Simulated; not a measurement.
# Mg_i (10-fold void) in LiMgVO4 (Cmcm), charge +2

One charge state (+2) of a self-interstitial in LiMgVO4 (Cmcm), run in a cell of 56 host atoms with 1 Mg put in.

Method: plane-wave PAW DFT, PBEsol; relaxation and single points of a defect supercell at fixed charge in a uniform background.

## 1. The starting structure

The cell holds 57 atoms: 8 Li, 9 Mg, 8 V and 32 O. Its edges and angles: a = 10.594 Å, b = 8.385 Å, c = 10.248 Å, α = 68.5°, β = 47.4°, γ = 64.1°. It derives from LiMgVO4 (space group Cmcm). Nearest the centre at fractional (0.512, 0.488, 0.488): Mg57 at 0.00 Å, V18 at 2.00 Å, V23 at 2.00 Å, O45 at 2.00 Å, O31 at 2.00 Å, Li2 at 2.09 Å, Li7 at 2.09 Å, O52 at 2.18 Å. The cell carries charge +2.

The host's dielectric constants go in as inputs: (3.63, 3.69, 3.60) for the electrons alone, (12.15, 8.58, 7.38) with the ions, from a response run on this crystal (DFPT, PBEsol) at that run's own cell.

The cell's shortest repeat is 8.4 Å.

## 2. Relaxing the atoms, PBEsol

Each atom starts 0.05 Å or so off its site in a random direction: a symmetric start keeps its symmetry, and would miss off-centre moves and Jahn–Teller distortions. Forces are taken at one point at (¼, ¼, ¼). The cell holds 2 electrons fewer than the neutral one, with a uniform background that keeps it neutral on the whole.

Contents of qp2.relax/input.yaml:

```yaml
crystal:
  lattice:
    - [0.0, 8.5717248, 6.22503206]
    - [5.61714234, 0.0, 6.22503206]
    - [5.61714234, 8.5717248, 0.0]
  atoms:
    - { symbol: Li, position: [0.4561773, 0.2938227, 0.2061773] }
    - { symbol: Li, position: [0.4561773, 0.2938227, 0.7061773] }
    - { symbol: Li, position: [0.9561773, 0.7938227, 0.2061773] }
    - { symbol: Li, position: [0.9561773, 0.7938227, 0.7061773] }
    - { symbol: Li, position: [0.0438227, 0.2061773, 0.2938227] }
    - { symbol: Li, position: [0.0438227, 0.2061773, 0.7938227] }
    - { symbol: Li, position: [0.5438227, 0.7061773, 0.2938227] }
    - { symbol: Li, position: [0.5438227, 0.7061773, 0.7938227] }
    - { symbol: Mg, position: [0.0, 0.5, 0.0] }
    - { symbol: Mg, position: [0.0, 0.5, 0.5] }
    - { symbol: Mg, position: [0.5, 0.0, 0.0] }
    - { symbol: Mg, position: [0.5, 0.0, 0.5] }
    - { symbol: Mg, position: [0.25, 0.75, 0.25] }
    - { symbol: Mg, position: [0.25, 0.75, 0.75] }
    - { symbol: Mg, position: [0.75, 0.25, 0.25] }
    - { symbol: Mg, position: [0.75, 0.25, 0.75] }
    - { symbol: V, position: [0.30234376, 0.44765624, 0.05234376] }
    - { symbol: V, position: [0.30234376, 0.44765624, 0.55234376] }
    - { symbol: V, position: [0.80234376, 0.94765624, 0.05234376] }
    - { symbol: V, position: [0.80234376, 0.94765624, 0.55234376] }
    - { symbol: V, position: [0.19765624, 0.05234376, 0.44765624] }
    - { symbol: V, position: [0.19765624, 0.05234376, 0.94765624] }
    - { symbol: V, position: [0.69765624, 0.55234376, 0.44765624] }
    - { symbol: V, position: [0.69765624, 0.55234376, 0.94765624] }
    - { symbol: O, position: [0.35567399, 0.61446977, 0.38553023] }
    - { symbol: O, position: [0.35567399, 0.61446977, 0.88553023] }
    - { symbol: O, position: [0.85567399, 0.11446977, 0.38553023] }
    - { symbol: O, position: [0.85567399, 0.11446977, 0.88553023] }
    - { symbol: O, position: [0.25754378, 0.99245622, 0.26235582] }
    - { symbol: O, position: [0.25754378, 0.99245622, 0.76235582] }
    - { symbol: O, position: [0.75754378, 0.49245622, 0.26235582] }
    - { symbol: O, position: [0.75754378, 0.49245622, 0.76235582] }
    - { symbol: O, position: [0.24245622, 0.50754378, 0.23764418] }
    - { symbol: O, position: [0.24245622, 0.50754378, 0.73764418] }
    - { symbol: O, position: [0.74245622, 0.00754378, 0.23764418] }
    - { symbol: O, position: [0.74245622, 0.00754378, 0.73764418] }
    - { symbol: O, position: [0.36446977, 0.10567399, 0.39432601] }
    - { symbol: O, position: [0.36446977, 0.10567399, 0.89432601] }
    - { symbol: O, position: [0.86446977, 0.60567399, 0.39432601] }
    - { symbol: O, position: [0.86446977, 0.60567399, 0.89432601] }
    - { symbol: O, position: [0.14432601, 0.88553023, 0.11446977] }
    - { symbol: O, position: [0.14432601, 0.88553023, 0.61446977] }
    - { symbol: O, position: [0.64432601, 0.38553023, 0.11446977] }
    - { symbol: O, position: [0.64432601, 0.38553023, 0.61446977] }
    - { symbol: O, position: [0.48764418, 0.26235582, 0.49245622] }
    - { symbol: O, position: [0.48764418, 0.26235582, 0.99245622] }
    - { symbol: O, position: [0.98764418, 0.76235582, 0.49245622] }
    - { symbol: O, position: [0.98764418, 0.76235582, 0.99245622] }
    - { symbol: O, position: [0.01235582, 0.23764418, 0.00754378] }
    - { symbol: O, position: [0.01235582, 0.23764418, 0.50754378] }
    - { symbol: O, position: [0.51235582, 0.73764418, 0.00754378] }
    - { symbol: O, position: [0.51235582, 0.73764418, 0.50754378] }
    - { symbol: O, position: [0.13553023, 0.39432601, 0.10567399] }
    - { symbol: O, position: [0.13553023, 0.39432601, 0.60567399] }
    - { symbol: O, position: [0.63553023, 0.89432601, 0.10567399] }
    - { symbol: O, position: [0.63553023, 0.89432601, 0.60567399] }
    - { symbol: Mg, position: [0.512065, 0.487935, 0.487935] }
  host:
    repeats: [1, 1, 1]
    atoms:
      - { symbol: Li, position: [0.4561773, 0.2938227, 0.2061773] }
      - { symbol: Li, position: [0.4561773, 0.2938227, 0.7061773] }
      # ... 54 more atoms of the perfect host
total_charge: 2
basis:
  ecutwfc: 420
  xc_grid: 2
hamiltonian:
  xc: pbesol
kpoints:
  mp_grid: { grid: [1, 1, 1], shift: [0.25, 0.25, 0.25] }
scf:
  occupations: { method: fixed }
  max_iter: 60
output:
  forces: true
  charged_corrections:
    epsilon: [3.63, 3.69, 3.6]
    static_epsilon: [12.15, 8.58, 7.38]
    defect_position: [0.512065, 0.487935, 0.487935]
relax:
  f_tol: 0.02
  max_steps: 80
  random_displacement: { amplitude: 0.05, seed: 1096 }
checkpoint:
  write: "../qp2.relax.run"
  compress: false
  write_wavefunctions: true
  write_every: 100000
```

Started as:

```
> dft run input.yaml --threads 4 --pin off --max-ram 7536MiB --backend cpu --events-out ev --progress --plain --runs-dir out
```

Numbers of over 12 decimals in the logs are rounded to 6 here.

The log of the run:

```text
[... repeated set-up lines and file paths are left out, and long positions are rounded to six places ...]
Engine: dft, aarch64-unknown-linux-gnu
Pseudopotentials: kind: paw
Pseudopotential: Li, paw, valence charge 3, recommended cutoff 420 eV (normal), Li.paw
Pseudopotential: Mg, paw, valence charge 10, recommended cutoff 420 eV (normal), Mg.paw
Pseudopotential: V, paw, valence charge 13, recommended cutoff 420 eV (normal), V.paw
Pseudopotential: O, paw, valence charge 6, recommended cutoff 420 eV (normal), O.paw
Functional definition: PBEsol
  exchange = pbesol_x
  correlation = pbesol_c
Crystal: 57 atoms, lattice volume = 599.453 Å³
Basis set: ecut = 420 eV, 11639 PW (Γ), exchange–correlation on 144×120×144 points (8 copies of the dense FFT grid, shifted against one another)
Bands: 261, of which v1, the nominal top of the filled ones, is band 204 counted from 1 (203 counted from 0)
Symmetry: 1 space group operations
k-points: 1
Non-local potential: Li, projectors of the file, l = 0: 3, l = 1: 2, l = 2: 1
Non-local potential: Mg, projectors of the file, l = 0: 3, l = 1: 2, l = 2: 1
Non-local potential: V, projectors of the file, l = 0: 3, l = 1: 2, l = 2: 3, l = 3: 1
Non-local potential: O, projectors of the file, l = 0: 2, l = 1: 2, l = 2: 1
PAW form: soft (Blöchl's): semilocal exchange-correlation on the pseudo side does not see the compensation charge
PAW frozen core: Mg, regenerated for the run's functional, and the local potential with it (the file was generated under x = pbe(κ = 0.804, μ = 0.219515), c = pbe(β = 0.066725))
PAW frozen core: V, regenerated for the run's functional, and the local potential with it (the file was generated under x = pbe(κ = 0.804, μ = 0.219515), c = pbe(β = 0.066725))
PAW frozen core: O, regenerated for the run's functional, and the local potential with it (the file was generated under x = pbe(κ = 0.804, μ = 0.219515), c = pbe(β = 0.066725))
PAW one-centre angular grid: Li, 110 points (default); XC on 64 Gauss nodes
PAW one-centre angular grid: Mg, 110 points (default); XC on 64 Gauss nodes
PAW one-centre angular grid: V, 590 points (default); XC on 64 Gauss nodes
PAW one-centre angular grid: O, 110 points (default); XC on 64 Gauss nodes
Initial density: superposition of atomic densities (neutral atoms scaled as one to the charged cell's electrons: chi_scale 0, normalization atom), corrected by the library's trained network
Initial wavefunctions: pseudopotential atomic-orbital guess
Functional: x = pbesol(κ = 0.804, μ = 0.123457), c = pbesol(β = 0.046)
SCF iter   1: F=—  HF=-59932.838617 eV  |F-HF|=—  |Δ(HF+E_count)|=         —  Δρ=2.15e-2  dr2=3.57e0  ethr=1.77e-3  ⟨swp⟩=5.0  Hψ=768  notcnv=0  defer=54
preconditioner: auto → Resta (q_TF=auto, 2.559 Å⁻¹)  ε∞=5.5  [insulator: Δε(μ)=2.382 eV  Ē_g=11.434 eV  n_scr=174 (ndim 8)  ℏωp=24.3 eV  f_vac=0.016  ε∞_Penn≈5.5]
SCF iter   2: F=—  HF=-59932.699701 eV  |F-HF|=—  |Δ(HF+E_count)|=   1.39e-1  Δρ=2.21e-2  dr2=3.27e0  ethr=8.76e-4  ⟨swp⟩=2.0  Hψ=347  notcnv=0  defer=54
SCF iter   3: F=—  HF=-59932.282802 eV  |F-HF|=—  |Δ(HF+E_count)|=   4.17e-1  Δρ=4.15e-3  dr2=1.71e-1  ethr=8.01e-4  ⟨swp⟩=2.0  Hψ=303  notcnv=0  defer=53
SCF iter   4: F=—  HF=-59932.236861 eV  |F-HF|=—  |Δ(HF+E_count)|=   4.59e-2  Δρ=3.85e-3  dr2=1.24e-1  ethr=4.20e-5  ⟨swp⟩=3.0  Hψ=375  notcnv=0  defer=55
SCF iter   5: F=—  HF=-59932.220332 eV  |F-HF|=—  |Δ(HF+E_count)|=   1.65e-2  Δρ=1.88e-3  dr2=3.00e-2  ethr=3.03e-5  ⟨swp⟩=3.0  Hψ=597  notcnv=0  defer=55
SCF iter   6: F=—  HF=-59932.215342 eV  |F-HF|=—  |Δ(HF+E_count)|=   4.99e-3  Δρ=7.77e-4  dr2=5.19e-3  ethr=7.35e-6  ⟨swp⟩=3.0  Hψ=369  notcnv=0  defer=55
SCF iter   7: F=—  HF=-59932.215102 eV  |F-HF|=—  |Δ(HF+E_count)|=   2.40e-4  Δρ=3.65e-4  dr2=1.06e-3  ethr=1.27e-6  ⟨swp⟩=2.0  Hψ=332  notcnv=0  defer=55
SCF iter   8: F=—  HF=-59932.215103 eV  |F-HF|=—  |Δ(HF+E_count)|=   1.32e-6  Δρ=3.82e-4  dr2=1.04e-3  ethr=2.60e-7  ⟨swp⟩=2.0  Hψ=379  notcnv=0  defer=55
SCF iter   9: F=—  HF=-59932.215009 eV  |F-HF|=—  |Δ(HF+E_count)|=   9.42e-5  Δρ=1.26e-4  dr2=1.22e-4  ethr=2.56e-7  ⟨swp⟩=2.0  Hψ=379  notcnv=0  defer=55
SCF iter  10: F=—  HF=-59932.215005 eV  |F-HF|=—  |Δ(HF+E_count)|=   3.39e-6  Δρ=6.34e-5  dr2=2.99e-5  ethr=2.99e-8  ⟨swp⟩=2.0  Hψ=304  notcnv=0  defer=55
SCF iter  11: F=—  HF=-59932.215006 eV  |F-HF|=—  |Δ(HF+E_count)|=   2.43e-7  Δρ=5.86e-5  dr2=2.31e-5  ethr=2.45e-9  ⟨swp⟩=4.0  Hψ=765  notcnv=0
SCF iter  12: F=-59932.215003 eV  HF=-59932.215003 eV  |F-HF|=3.83e-7  |Δ(HF+E_count)|=   2.43e-6  Δρ=1.84e-5  dr2=2.37e-6  ethr=2.45e-9  ⟨swp⟩=3.0  Hψ=705  notcnv=0
SCF 1 converged in 12 iterations: F = -59932.215003 eV  dr2 = 2.37e-6
  greatest PAW one-centre occupation: 1.001 electrons in one spin orbital (limit 2), on the Mg atom at site 56 (counted from 0), in its partial waves of l = 1
relax step   1: F+E_penalty+E_count = -59932.21500274 eV  Δ(F+E_penalty+E_count) = +0.000e0 eV  max|allowed force component| = 8.103e0 eV/Å  Δτ_max = 0.0000 Å  (12 SCF iters, dr2 threshold 1.00e-5 eV, accepted)
[... the SCF cycles and remarks between the steps are left out from here to the last step ...]
relax step   2: F+E_penalty+E_count = -59936.30444240 eV  Δ(F+E_penalty+E_count) = -4.089e0 eV  max|allowed force component| = 2.393e0 eV/Å  Δτ_max = 0.1941 Å  (8 SCF iters, dr2 threshold 1.00e-4 eV, accepted)
relax step   3: F+E_penalty+E_count = -59937.44217656 eV  Δ(F+E_penalty+E_count) = -1.138e0 eV  max|allowed force component| = 4.700e-1 eV/Å  Δτ_max = 0.1659 Å  (8 SCF iters, dr2 threshold 1.00e-4 eV, accepted)
relax step   4: F+E_penalty+E_count = -59937.56485466 eV  Δ(F+E_penalty+E_count) = -1.227e-1 eV  max|allowed force component| = 4.462e-1 eV/Å  Δτ_max = 0.0769 Å  (8 SCF iters, dr2 threshold 1.38e-5 eV, accepted)
relax step   5: F+E_penalty+E_count = -59937.66360882 eV  Δ(F+E_penalty+E_count) = -9.875e-2 eV  max|allowed force component| = 1.888e-1 eV/Å  Δτ_max = 0.1874 Å  (8 SCF iters, dr2 threshold 1.24e-5 eV, accepted)
relax step   6: F+E_penalty+E_count = -59937.73744390 eV  Δ(F+E_penalty+E_count) = -7.384e-2 eV  max|allowed force component| = 1.715e-1 eV/Å  Δτ_max = 0.1951 Å  (8 SCF iters, dr2 threshold 6.38e-6 eV, accepted)
relax step   7: F+E_penalty+E_count = -59937.80197727 eV  Δ(F+E_penalty+E_count) = -6.453e-2 eV  max|allowed force component| = 2.624e-1 eV/Å  Δτ_max = 0.2000 Å  (9 SCF iters, dr2 threshold 5.26e-6 eV, accepted)
relax step   8: F+E_penalty+E_count = -59937.82578498 eV  Δ(F+E_penalty+E_count) = -2.381e-2 eV  max|allowed force component| = 1.825e-1 eV/Å  Δτ_max = 0.1755 Å  (8 SCF iters, dr2 threshold 5.68e-5 eV, accepted)
[...]
relax step  20: F+E_penalty+E_count = -59939.22854788 eV  Δ(F+E_penalty+E_count) = -2.304e-1 eV  max|allowed force component| = 3.285e-1 eV/Å  Δτ_max = 0.1953 Å  (8 SCF iters, dr2 threshold 1.00e-4 eV, accepted)
relax step  21: F+E_penalty+E_count = -59939.39885685 eV  Δ(F+E_penalty+E_count) = -1.703e-1 eV  max|allowed force component| = 3.808e-1 eV/Å  Δτ_max = 0.2000 Å  (8 SCF iters, dr2 threshold 4.57e-5 eV, accepted)
relax step  22: F+E_penalty+E_count = -59939.55768014 eV  Δ(F+E_penalty+E_count) = -1.588e-1 eV  max|allowed force component| = 4.153e-1 eV/Å  Δτ_max = 0.1961 Å  (8 SCF iters, dr2 threshold 6.14e-5 eV, accepted)
relax step  23: F+E_penalty+E_count = -59939.74183050 eV  Δ(F+E_penalty+E_count) = -1.842e-1 eV  max|allowed force component| = 8.061e-1 eV/Å  Δτ_max = 0.1947 Å  (7 SCF iters, dr2 threshold 1.00e-4 eV, accepted)
relax step  24: F+E_penalty+E_count = -59939.95016495 eV  Δ(F+E_penalty+E_count) = -2.083e-1 eV  max|allowed force component| = 5.405e-1 eV/Å  Δτ_max = 0.1943 Å  (8 SCF iters, dr2 threshold 1.00e-4 eV, accepted)
relax step  25: F+E_penalty+E_count = -59940.12880463 eV  Δ(F+E_penalty+E_count) = -1.786e-1 eV  max|allowed force component| = 5.049e-1 eV/Å  Δτ_max = 0.1953 Å  (7 SCF iters, dr2 threshold 1.00e-4 eV, accepted)
relax step  26: F+E_penalty+E_count = -59940.25050305 eV  Δ(F+E_penalty+E_count) = -1.217e-1 eV  max|allowed force component| = 5.681e-1 eV/Å  Δτ_max = 0.2000 Å  (8 SCF iters, dr2 threshold 1.00e-4 eV, accepted)
relax step  27: F+E_penalty+E_count = -59940.27265678 eV  Δ(F+E_penalty+E_count) = -2.215e-2 eV  max|allowed force component| = 2.649e-1 eV/Å  Δτ_max = 0.0922 Å  (7 SCF iters, dr2 threshold 1.00e-4 eV, accepted)
relax step  28: F+E_penalty+E_count = -59940.30027256 eV  Δ(F+E_penalty+E_count) = -2.762e-2 eV  max|allowed force component| = 1.731e-1 eV/Å  Δτ_max = 0.2000 Å  (9 SCF iters, dr2 threshold 1.53e-5 eV, accepted)
relax step  29: F+E_penalty+E_count = -59940.31110696 eV  Δ(F+E_penalty+E_count) = -1.083e-2 eV  max|allowed force component| = 1.278e-1 eV/Å  Δτ_max = 0.0709 Å  (8 SCF iters, dr2 threshold 6.51e-6 eV, accepted)
relax step  30: F+E_penalty+E_count = -59940.31444656 eV  Δ(F+E_penalty+E_count) = -3.340e-3 eV  max|allowed force component| = 2.089e-2 eV/Å  Δτ_max = 0.0134 Å  (7 SCF iters, dr2 threshold 6.97e-6 eV, accepted)
SCF iter   1: F=—  HF=-59940.313871 eV  |F-HF|=—  |Δ(HF+E_count)|=         —  Δρ=3.66e-4  dr2=7.52e-4  ethr=2.91e-6  ⟨swp⟩=4.0  Hψ=432  notcnv=0  defer=55
SCF iter   2: F=—  HF=-59940.313813 eV  |F-HF|=—  |Δ(HF+E_count)|=   5.82e-5  Δρ=2.21e-4  dr2=2.40e-4  ethr=1.84e-7  ⟨swp⟩=2.0  Hψ=455  notcnv=0  defer=50
SCF iter   3: F=—  HF=-59940.313794 eV  |F-HF|=—  |Δ(HF+E_count)|=   1.82e-5  Δρ=1.53e-4  dr2=1.68e-4  ethr=5.87e-8  ⟨swp⟩=2.0  Hψ=363  notcnv=0  defer=50
SCF iter   4: F=—  HF=-59940.313826 eV  |F-HF|=—  |Δ(HF+E_count)|=   3.20e-5  Δρ=8.22e-5  dr2=4.88e-5  ethr=4.13e-8  ⟨swp⟩=2.0  Hψ=394  notcnv=0  defer=50
SCF iter   5: F=—  HF=-59940.314651 eV  |F-HF|=—  |Δ(HF+E_count)|=   8.25e-4  Δρ=2.31e-5  dr2=2.34e-6  ethr=1.20e-8  ⟨swp⟩=2.0  Hψ=342  notcnv=0  defer=50
SCF iter   6: F=—  HF=-59940.314652 eV  |F-HF|=—  |Δ(HF+E_count)|=   1.15e-6  Δρ=1.01e-5  dr2=6.62e-7  ethr=5.73e-10  ⟨swp⟩=2.0  Hψ=397  notcnv=0  defer=50
SCF iter   7: F=—  HF=-59940.314652 eV  |F-HF|=—  |Δ(HF+E_count)|=   1.56e-8  Δρ=6.39e-6  dr2=2.77e-7  ethr=1.62e-10  ⟨swp⟩=2.0  Hψ=394  notcnv=0  defer=50
SCF iter   8: F=-59940.314652 eV  HF=-59940.314652 eV  |F-HF|=2.47e-8  |Δ(HF+E_count)|=   6.64e-9  Δρ=2.94e-6  dr2=5.57e-8  ethr=2.45e-11  ⟨swp⟩=2.0  Hψ=726  notcnv=0
SCF 31 converged in 8 iterations: F = -59940.314652 eV  dr2 = 5.57e-8
relax step  31: F+E_penalty+E_count = -59940.31465219 eV  Δ(F+E_penalty+E_count) = -2.056e-4 eV  max|allowed force component| = 9.162e-3 eV/Å  Δτ_max = 0.0120 Å  (8 SCF iters, accepted)
NSCF: frozen V_eff on 1 k-points
the band table was solved once a step of the walk had ended and its energy, with any forces and stress, was formed, with the checks that follow a solve (1090 applications of the Hamiltonian). They found nothing against the state; [...]
SCF converged after 8 iterations
Free energy (F): -59940.314652 eV
Harris-Foulkes:  -59940.314652 eV  (|F-HF|=2.47e-8)
Internal energy: -59940.314652 eV  (E = F + TS)
E sigma→0 (E₀):  -59940.314652 eV
Fermi energy:    5.505719 eV
--- Per-component energies (eV) ---
  E_band       = -6062.391408
  E_kinetic    = 9153.985089
  E_local      = -37482.717849  (includes V_loc(G=0)·N_el)
  E_nonlocal   = 1743.651737
  E_hartree    = 14144.445035
  E_xc         = -3707.882379
  E_vxc        = -4752.159473  (∫ρ·V_xc dr)
  E_paw        = -16228.330947  (= ΣΔE_a)
  E_vpaw       = -3014.123579  (= ΣTr[D̂ρ^β])
  E_aug_tail   = 0.080963  (compensation charges beyond the density's cutoff)
  E_ewald      = -27566.402707
  E_core_change = 2.856406  (= ΣΔE_core)
  E_smearing   = -0.000000  (= −TS)
  E_closure    = 0.000000  (closes the sum)
  E_deformation_potential = 32.166972  (in the stress; not in F)
  Σ components = -59940.314652   (vs F -59940.314652, Δ=0.00e0)
--- Forces (eV/Å), atoms counted from 1 ---
  atom   1  Li     0.00009365    -0.00215101     0.00117138
  atom   2  Li     0.00916252     0.00206804     0.00003702
  [... 4 atoms left out ...]
  atom   7  Li    -0.00182102    -0.00320721    -0.00083491
  [... 10 atoms left out ...]
  atom  18  V      0.00203857    -0.00854360     0.00068129
  [... 4 atoms left out ...]
  atom  23  V     -0.00083146     0.00296896    -0.00136192
  [... 1 atom left out ...]
  atom  25  O      0.00078225     0.00198628    -0.00192621
  [... 5 atoms left out ...]
  atom  31  O      0.00104180     0.00000312    -0.00004469
  [... 2 atoms left out ...]
  atom  34  O      0.00221435     0.00251947     0.00012563
  [... 10 atoms left out ...]
  atom  45  O     -0.00054369     0.00440941    -0.00084326
  [... 6 atoms left out ...]
  atom  52  O      0.00025552     0.00178770     0.00008162
  [... 4 atoms left out ...]
  atom  57  Mg    -0.00811613    -0.00005100     0.00009862
  max |Σ_I F_I| component: 2.46e-5 eV/Å
--- Charged-cell corrections in eV (Makov–Payne, q = +2.000 e, ε = [12.150, 8.580, 7.380]) ---
  F (periodic)     = -59940.314652  (uncorrected; the corrections below are reported, never added to it)
  E_corr1          = +1.066977  (monopole, q²α_M/2ε̄L, of the cell on which ε is isotropic)
  F Makov-Payne    = -59939.247675  (F + E_corr1; no measured alignment; for a localised charge, not one spread in a band: unchecked)
  no potential alignment in this run, which stands beside a crystal: run the host's input off dft write-host-input, and read the two finished runs by dft place-levels (neither reads a slab, a wire or a sheet, whose cell leaves a vacuum)
--- Band table (eV) ---
  k-point 0: bands = ["-66.8423", "-66.3525", "-66.3515", "-66.3485", [... 253 left out ...] "15.6112", "15.7567", "15.9177", "15.9489"]
--- Relaxed structure (31 steps of the walk, 31 accepted, 0 SCFs on fresh bases) ---
  F+E_penalty+E_count = -59940.31465219 eV   max|allowed force component| = 9.162e-3 eV/Å
  atoms:
    - { symbol: Li, position: [0.461065, 0.294490, 0.204320] }
    - { symbol: Li, position: [0.355824, 0.400211, 0.823329] }
    [... 4 atoms left out ...]
    - { symbol: Li, position: [0.543432, 0.712449, 0.288265] }
    [... 10 atoms left out ...]
    - { symbol: V, position: [0.303873, 0.451474, 0.548728] }
    [... 4 atoms left out ...]
    - { symbol: V, position: [0.691459, 0.553304, 0.449166] }
    [... 1 atom left out ...]
    - { symbol: O, position: [0.358117, 0.616153, 0.382821] }
    [... 5 atoms left out ...]
    - { symbol: O, position: [0.755745, 0.493129, 0.263453] }
    [... 2 atoms left out ...]
    - { symbol: O, position: [0.233659, 0.521809, 0.734997] }
    [... 10 atoms left out ...]
    - { symbol: O, position: [0.494074, 0.261302, 0.479117] }
    [... 6 atoms left out ...]
    - { symbol: O, position: [0.511477, 0.740196, 0.505093] }
    [... 4 atoms left out ...]
    - { symbol: Mg, position: [0.571159, 0.184237, 0.623837] }
```

Run time: 4.2 min. Hardware: 4 threads of Arm Neoverse V1, shared host; peak memory 1.2 GiB; 16 min of CPU time.

(Part 1 of 2 ends here.)

[Logs are printed without paths, hosts, clocks, repeated set-up lines and the standing remarks that a program may print on its own settings, such as how far it seeks lower states.]

[Hosts, paths, dates, database ids (printed as entryN), source tags and the programs' standing remarks are cut or masked in the printed files.]

[A defect's name tells the site on which it was built; relaxed atoms can leave that site.]

[For some hosts the program warned that the k-mesh of the response run may be too coarse for force constants and the static dielectric constant; such warnings are not shown here.]
